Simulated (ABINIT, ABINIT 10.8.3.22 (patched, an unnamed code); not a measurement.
## AlAs (F-43m): bands and cutoff in G0W0 with ABINIT

Wanted: a converged G0W0 gap of AlAs (F-43m), or an estimate of the limit.

Program: ABINIT 10.8.3.22 (patched build). Level of theory: LDA and many-body steps on it, plane waves. Results are calculated unless marked as measured.

**1. Starting point**

It takes space group F-43m (No. 216, cubic). Conventional cell: a = 5.661 Å, b = 5.661 Å, c = 5.661 Å, α = 90.00°, β = 90.00°, γ = 90.00°. Nearest to Al lie 4 As at 2.45 Å. As has 4 Al at 2.45 Å nearest. Farther neighbours are not listed.

The cell and positions come from the Crystallography Open Database and are kept as given unless a step says otherwise.

**2. Empty states on the mesh, 4×4×4 mesh, 90 bands**

This step: ABINIT 10.8.3.22 (patched build); DFT, LDA, plane waves, norm-conserving pseudopotentials.

The sums over transitions need many empty states on a uniform mesh; this step solves for them.

run.abi

```
acell 3*1.0 Angstrom
rprim 
  -0.000000000000 2.830400000000 2.830400000000
  2.830400000000 0.000000000000 2.830400000000
  2.830400000000 2.830400000000 0.000000000000
ntypat 2
znucl 13 33
natom 2
typat 1 2
xred 
  0.000000000000 0.000000000000 0.000000000000
  0.250000000000 0.250000000000 0.250000000000
pp_dirpath "pseudos"
pseudos "Al.upf, As.upf"
ecut 34
ngkpt 4 4 4
nshiftk 1
shiftk 0 0 0
kptopt 1
chksymbreak 0
iscf -2
irdden 1
istwfk *1
nband 90
nbdbuf 8
tolwfr 1e-09
nstep 60
prtvol 0
indata_prefix "in"
outdata_prefix "out"
tmpdata_prefix "tmp"
```

The run is started by

```sh
$ abinit run.abi > log
```

Numbers of over 12 decimals in the logs are rounded to 6 here.

The log of the run:

```text
.Version 10.8.3.22 of ABINIT. v10.8.2 released Aug 2026.

 Symmetries : space group F-4 3 m (#216); Bravais cF (face-center cubic)
[... echo of the input left out ...]
== DATASET  1 ==================================================================
-   mpi_nproc: 1, omp_nthreads: -1 (-1 if OMP is not activated)

--- !DatasetInfo
iteration_state: {dtset: 1, }
dimensions: {natom: 2, nkpt: 8, mband: 90, nsppol: 1, nspinor: 1, nspden: 1, mpw: 2914, }
cutoff_energies: {ecut:  34.0, pawecutdg:  -1.0, }
[...]
2.61986    2.75124    2.75124    2.75124    2.75196    2.75196    2.90838    2.90838
   2.90838    2.98024    2.98024    2.98024    2.99050    2.99050    3.04423    3.04423
   3.04426    3.06113
 prteigrs : prtvol=0 or 1, do not print more k-points.

== END DATASET(S) ==============================================================
================================================================================

 -outvars: echo values of variables after computation  --------
            nband          90
             nkpt           8
          spgroup         216
 [... the other variables as echoed above ...]

 Calculation completed.
```

Elapsed: 89 s, on 1 MPI rank of Intel Xeon Platinum 8375C at 2.90GHz (Ice Lake), shared host; peak memory 0.09 GiB.

Numbers from this step:

- gap: 1.351 eV
- k of the valence top: 0, 0, 0
- k of the conduction bottom: 0.5, 0.5, 0
- least direct gap: 1.835 eV
- k points computed: 8
- lowest point of the top converged band, above the valence top: 70.1548 eV

On this mesh the gap is 1.351 eV.

The density comes from a self-consistent run that is not shown.

**3. Screening, 4×4×4 mesh, 18 bands, screening to 62.6 eV**

The RPA dielectric matrix is built and inverted for each q.

This step: RPA screening on LDA, plane waves, norm-conserving pseudopotentials.

Changes to run.abi since step 2:

```diff
@@ -20,10 +20,11 @@
 chksymbreak 0
-iscf -2
-irdden 1
 istwfk *1
-nband 90
-nbdbuf 8
-tolwfr 1e-09
-nstep 60
-prtvol 0
+occopt 1
+irdwfk 1
+optdriver 3
+nband 18
+ecuteps 2.3
+inclvkb 2
+awtr 1
+symchi 1
 indata_prefix "in"
```

The run is started by

```sh
$ abinit run.abi > log
```

The log of the run:

```text
.Version 10.8.3.22 of ABINIT. v10.8.2 released Aug 2026.

 Symmetries : space group F-4 3 m (#216); Bravais cF (face-center cubic)
[... echo of the input left out ...]
== DATASET  1 ==================================================================
-   mpi_nproc: 1, omp_nthreads: -1 (-1 if OMP is not activated)

--- !DatasetInfo
iteration_state: {dtset: 1, }
dimensions: {natom: 2, nkpt: 8, mband: 18, nsppol: 1, nspinor: 1, nspden: 1, mpw: 2914, }
cutoff_energies: {ecut:  34.0, pawecutdg:  -1.0, }
electrons: {nelect:   1.80000000E+01, charge:   0.00000000E+00, occopt:   1.00000000E+00, tsmear:   1.00000000E-02, }

 SCREENING: Calculation of the susceptibility and dielectric matrices

 Based on a program developped by R.W. Godby, V. Olevano, G. Onida, and L. Reining.
 Incorporated in ABINIT by V. Olevano, G.-M. Rignanese, and M. Torrent.
.Using double precision arithmetic ; gwpc =  8

[... cell and pseudopotentials left out ...]
--------------------------------------------------------------------------------

 ==== K-mesh for the wavefunctions ====
 Number of points in the irreducible wedge :     8
[... list of points left out ...]
 Together with 24 symmetry operations and time-reversal symmetry
 yields    64 points in the full Brillouin Zone.

 ==== Q-mesh for the screening function ====
 Number of points in the irreducible wedge :     8
[... list of points left out ...]
 Together with 24 symmetry operations and time-reversal symmetry
 yields    64 points in the full Brillouin Zone.

 setmesh: FFT mesh size selected  =    25x   25x   25
          total number of points  =        15625

 vcoul_init : cutoff-mode = AUXILIARY_FUNCTION
 q-points for optical limit:   1
     1)      0.000010    0.000020    0.000030

- screening: taking advantage of time-reversal symmetry
- Maximum band index for partially occupied states nbvw = 9
- Remaining bands to be divided among processors   nbcw = 9
- Number of bands treated by each node ~9

 Number of electrons calculated from density =   18.0000; Expected =   18.0000
 average of density, n =  0.058817
 r_s =    1.5952
 omega_plasma =   23.3941 [eV]

 calculating chi0 at frequencies [eV] :
  1    0.000000E+00    0.000000E+00
  2    0.000000E+00    2.339413E+01

--------------------------------------------------------------------------------
  q-point number  1        q = ( 0.000000, 0.000000, 0.000000) [r.l.u.]
--------------------------------------------------------------------------------
[... chi0 elements left out ...]
 For q-point:  0.000010 0.000020 0.000030
  dielectric constant =  15.5542
  dielectric constant without local fields =  17.5015

  Average fulfillment of the sum rule on Im[epsilon] for q-point    1 :     13.84  [%]
[... wings left out ...]
  q-point number  2        q = ( 0.250000, 0.000000, 0.000000) [r.l.u.]
--------------------------------------------------------------------------------
[... chi0 elements left out ...]
  Average fulfillment of the sum rule on Im[epsilon] for q-point    2 :     36.36  [%]

 [... 6 further q-points ...]
```

The job ended after 6.4 s (1 MPI rank; peak memory 0.14 GiB).

This step gave:

```yaml
eps_infinity_with_local_fields_on_this_mesh_along_the_program_s_q_direction: 15.55
the_same_without_local_fields: 17.50
plasma_frequency: 23.39 eV
plane_waves_in_the_screening_matrix: 59
```

Local fields lower ε∞ by 11 %. On a Γ-centred mesh this coarse the value itself is usually too large, while a short band sum pulls it down.

**4. 18 bands, 62.6 eV**

The self-energy is evaluated for the states that the input lists, and the levels follow from it, in one-shot runs by the linearised quasiparticle equation.

This step: G0W0 on LDA, plane waves, norm-conserving pseudopotentials.

Changes to run.abi since step 3:

```diff
@@ -23,8 +23,17 @@
 irdwfk 1
-optdriver 3
+optdriver 4
 nband 18
+gwcalctyp 0
+ecutsigx 34
+symsigma 1
+nkptgw 2
+kptgw 
+  0.0000000000 0.0000000000 0.0000000000
+  0.5000000000 0.5000000000 0.0000000000
+bdgw 
+  7 13
+  8 11
 ecuteps 2.3
-inclvkb 2
-awtr 1
-symchi 1
+irdscr 1
+ppmodel 1
 indata_prefix "in"
```

The run is started by

```sh
$ abinit run.abi > log
```

The log of the run:

```text
.Version 10.8.3.22 of ABINIT. v10.8.2 released Aug 2026.

 Symmetries : space group F-4 3 m (#216); Bravais cF (face-center cubic)
[... echo of the input left out ...]
== DATASET  1 ==================================================================
-   mpi_nproc: 1, omp_nthreads: -1 (-1 if OMP is not activated)

--- !DatasetInfo
iteration_state: {dtset: 1, }
dimensions: {natom: 2, nkpt: 8, mband: 18, nsppol: 1, nspinor: 1, nspden: 1, mpw: 2914, }
cutoff_energies: {ecut:  34.0, pawecutdg:  -1.0, }
electrons: {nelect:   1.80000000E+01, charge:   0.00000000E+00, occopt:   1.00000000E+00, tsmear:   1.00000000E-02, }

 SIGMA: Calculation of the GW corrections

 Based on a program developped by R.W. Godby, V. Olevano, G. Onida, and L. Reining.
 Incorporated in ABINIT by V. Olevano, G.-M. Rignanese, and M. Torrent.
.Using double precision arithmetic ; gwpc =  8

[... cell and pseudopotentials left out ...]
--------------------------------------------------------------------------------

 ==== K-mesh for the wavefunctions ====
 Number of points in the irreducible wedge :     8
[... list of points left out ...]
 Together with 24 symmetry operations and time-reversal symmetry
 yields    64 points in the full Brillouin Zone.

 ==== Q-mesh for screening function ====
 Number of points in the irreducible wedge :     8
[... list of points left out ...]
 Together with 24 symmetry operations and time-reversal symmetry
 yields    64 points in the full Brillouin Zone.

 vcoul_init : cutoff-mode = AUXILIARY_FUNCTION
 q-points for optical limit:   1
     1)      0.000010    0.000020    0.000030
 setmesh: FFT mesh size selected  =    40x   40x   40
          total number of points  =        64000

 Number of electrons calculated from density =   18.0000; Expected =   18.0000
 average of density, n =  0.058817
 r_s =    1.5952
 omega_plasma =   23.3941 [eV]

 === KS Band Gaps ===
  >>>> For spin  1
   Minimum direct gap =   1.8347 [eV], located at k-point      :   0.0000  0.0000  0.0000
   Fundamental gap    =   1.3509 [eV], Top of valence bands at :   0.0000  0.0000  0.0000
                                       Bottom of conduction at :   0.5000  0.5000  0.0000
 SIGMA fundamental parameters:
 PLASMON POLE MODEL  1
 number of plane-waves for SigmaX                 2891
 number of plane-waves for SigmaC and W             59
 number of plane-waves for wavefunctions          2891
 number of bands                                    18
 number of independent spin polarizations            1
 number of spinorial components                      1
 number of k-points in IBZ                           8
 number of q-points in IBZ                           8
 number of symmetry operations                      24
 number of k-points in BZ                           64
 number of q-points in BZ                           64
 number of frequencies for dSigma/dE                 9
 frequency step for dSigma/dE [eV]                0.25
 number of omega for Sigma on real axis              0
 max omega for Sigma on real axis  [eV]           0.00
 zcut for avoiding poles [eV]                     0.10

 EPSILON^-1 parameters (SCR file):
 dimension of the eps^-1 matrix on file             59
 dimension of the eps^-1 matrix used                59
 number of plane-waves for wavefunctions          2891
 number of bands                                    18
 number of q-points in IBZ                           8
 number of frequencies                               2
 number of real frequencies                          1
 number of imag frequencies                          1

 matrix elements of self-energy operator (all in [eV])

 Perturbative Calculation

--- !SelfEnergy_ee
iteration_state: {dtset: 1, }
kpoint     : [   0.000,    0.000,    0.000, ]
spin       : 1
KS_gap     :    1.835
QP_gap     :    2.931
Delta_QP_KS:    1.097
data: !SigmaeeData |
     Band     E0 <VxcDFT>   SigX SigC(E0)      Z dSigC/dE  Sig(E)    E-E0       E
        7   3.709 -12.770 -15.317   2.585   0.795  -0.258 -12.740   0.030   3.739
        8   3.709 -12.770 -15.317   2.585   0.795  -0.258 -12.740   0.030   3.739
        9   3.709 -12.770 -15.317   2.585   0.795  -0.258 -12.740   0.030   3.739
       10   5.544 -11.842  -7.656  -2.780   0.801  -0.248 -10.715   1.127   6.670
       11   7.973  -9.499  -4.835  -3.122   0.796  -0.256  -8.271   1.228   9.201
       12   7.973  -9.499  -4.835  -3.122   0.796  -0.256  -8.271   1.228   9.201
       13   7.973  -9.499  -4.835  -3.122   0.796  -0.256  -8.271   1.228   9.201

--- !SelfEnergy_ee
iteration_state: {dtset: 1, }
kpoint     : [   0.500,    0.500,    0.000, ]
spin       : 1
KS_gap     :    3.523
QP_gap     :    4.592
Delta_QP_KS:    1.068
data: !SigmaeeData |
     Band     E0 <VxcDFT>   SigX SigC(E0)      Z dSigC/dE  Sig(E)    E-E0       E
        8   1.536 -11.442 -14.619   2.961   0.776  -0.288 -11.609  -0.168   1.369
        9   1.536 -11.442 -14.619   2.961   0.776  -0.288 -11.609  -0.168   1.369
       10   5.060  -8.534  -4.576  -2.844   0.809  -0.236  -7.633   0.901   5.961
       11   5.922  -9.156  -5.076  -2.745   0.808  -0.237  -8.076   1.079   7.001

== END DATASET(S) ==============================================================
================================================================================

 -outvars: echo values of variables after computation  --------
           etotal      0.0000000000E+00
            nband          18
             nkpt           8
          spgroup         216
 [... the other variables as echoed above ...]

 Calculation completed.
```

It took 4 s on 1 MPI rank; peak memory 0.17 GiB.

This step gave:

```yaml
g0w0_gap_on_the_points_computed: 2.222 eV
starting_gap_on_the_mesh: 1.351 eV
k_of_the_valence_top: 0, 0, 0
k_of_the_conduction_bottom: 0.5, 0.5, 0
z_at_the_valence_top: 0.795
z_at_the_conduction_bottom: 0.809
least_direct_g0w0_gap_on_the_computed_points: 2.931 eV
```

The gap on the mesh goes from 1.35 eV to 2.22 eV, a correction of +0.87 eV.

**5. Screening, 4×4×4 mesh, 39 bands, screening to 114.3 eV**

This step: RPA screening on LDA, plane waves, norm-conserving pseudopotentials.

Changes to run.abi since step 4:

```diff
@@ -23,17 +23,8 @@
 irdwfk 1
-optdriver 4
-nband 18
-gwcalctyp 0
-ecutsigx 34
-symsigma 1
-nkptgw 2
-kptgw 
-  0.0000000000 0.0000000000 0.0000000000
-  0.5000000000 0.5000000000 0.0000000000
-bdgw 
-  7 13
-  8 11
-ecuteps 2.3
-irdscr 1
-ppmodel 1
+optdriver 3
+nband 39
+ecuteps 4.2
+inclvkb 2
+awtr 1
+symchi 1
 indata_prefix "in"
```

The run is started by

```sh
$ abinit run.abi > log
```

The log of the run:

```text
.Version 10.8.3.22 of ABINIT. v10.8.2 released Aug 2026.

 Symmetries : space group F-4 3 m (#216); Bravais cF (face-center cubic)
[... echo of the input left out ...]
== DATASET  1 ==================================================================
-   mpi_nproc: 1, omp_nthreads: -1 (-1 if OMP is not activated)

--- !DatasetInfo
iteration_state: {dtset: 1, }
dimensions: {natom: 2, nkpt: 8, mband: 39, nsppol: 1, nspinor: 1, nspden: 1, mpw: 2914, }
cutoff_energies: {ecut:  34.0, pawecutdg:  -1.0, }
electrons: {nelect:   1.80000000E+01, charge:   0.00000000E+00, occopt:   1.00000000E+00, tsmear:   1.00000000E-02, }

 SCREENING: Calculation of the susceptibility and dielectric matrices

 Based on a program developped by R.W. Godby, V. Olevano, G. Onida, and L. Reining.
 Incorporated in ABINIT by V. Olevano, G.-M. Rignanese, and M. Torrent.
.Using double precision arithmetic ; gwpc =  8

[... cell and pseudopotentials left out ...]
--------------------------------------------------------------------------------

 ==== K-mesh for the wavefunctions ====
 Number of points in the irreducible wedge :     8
[... list of points left out ...]
 Together with 24 symmetry operations and time-reversal symmetry
 yields    64 points in the full Brillouin Zone.

 ==== Q-mesh for the screening function ====
 Number of points in the irreducible wedge :     8
[... list of points left out ...]
 Together with 24 symmetry operations and time-reversal symmetry
 yields    64 points in the full Brillouin Zone.

 setmesh: FFT mesh size selected  =    27x   27x   27
          total number of points  =        19683

 vcoul_init : cutoff-mode = AUXILIARY_FUNCTION
 q-points for optical limit:   1
     1)      0.000010    0.000020    0.000030

- screening: taking advantage of time-reversal symmetry
- Maximum band index for partially occupied states nbvw = 9
- Remaining bands to be divided among processors   nbcw = 30
- Number of bands treated by each node ~30

 Number of electrons calculated from density =   18.0000; Expected =   18.0000
 average of density, n =  0.058817
 r_s =    1.5952
 omega_plasma =   23.3941 [eV]

 calculating chi0 at frequencies [eV] :
  1    0.000000E+00    0.000000E+00
  2    0.000000E+00    2.339413E+01

--------------------------------------------------------------------------------
  q-point number  1        q = ( 0.000000, 0.000000, 0.000000) [r.l.u.]
--------------------------------------------------------------------------------
[... chi0 elements left out ...]
 For q-point:  0.000010 0.000020 0.000030
  dielectric constant =  15.6257
  dielectric constant without local fields =  17.5351

  Average fulfillment of the sum rule on Im[epsilon] for q-point    1 :     37.81  [%]
[... wings left out ...]
  q-point number  2        q = ( 0.250000, 0.000000, 0.000000) [r.l.u.]
--------------------------------------------------------------------------------
[... chi0 elements left out ...]
  Average fulfillment of the sum rule on Im[epsilon] for q-point    2 :     48.57  [%]

 [... 6 further q-points ...]
```

Wall time 16 s (1 MPI rank); peak memory 0.18 GiB.

Numbers from this step:

```
ε∞ with local fields, on this mesh, along the program's q direction : 15.63
the same without local fields                                       : 17.54
plasma frequency                                                    : 23.39 eV
plane waves in the screening matrix                                 : 137
```

[end of part 1 of 2]

[Paths, hosts, dates, memory and timing lines, banners, echoed tables and standing remarks are left out of the program output.]

[Logs are printed without paths, hosts, clocks, repeated set-up lines and the standing remarks that a program may print on its own settings, such as how far it seeks lower states.]

[Runs of the session that timed out or met a known fault of the program may be left out.]

[Hosts, paths, dates, database ids (printed as entryN), source tags and the programs' standing remarks are cut or masked in the printed files.]

[G0W0 gaps are taken among the corrected bands and points alone; a level outside them can change the order at an edge.]

[Where the unnamed code stands beside ABINIT at settings called matched, ABINIT's density can come from a denser mesh and the files from another edition; pairs whose starting gaps differed by over 0.03 eV were left out, so agreement reads better than it is.]
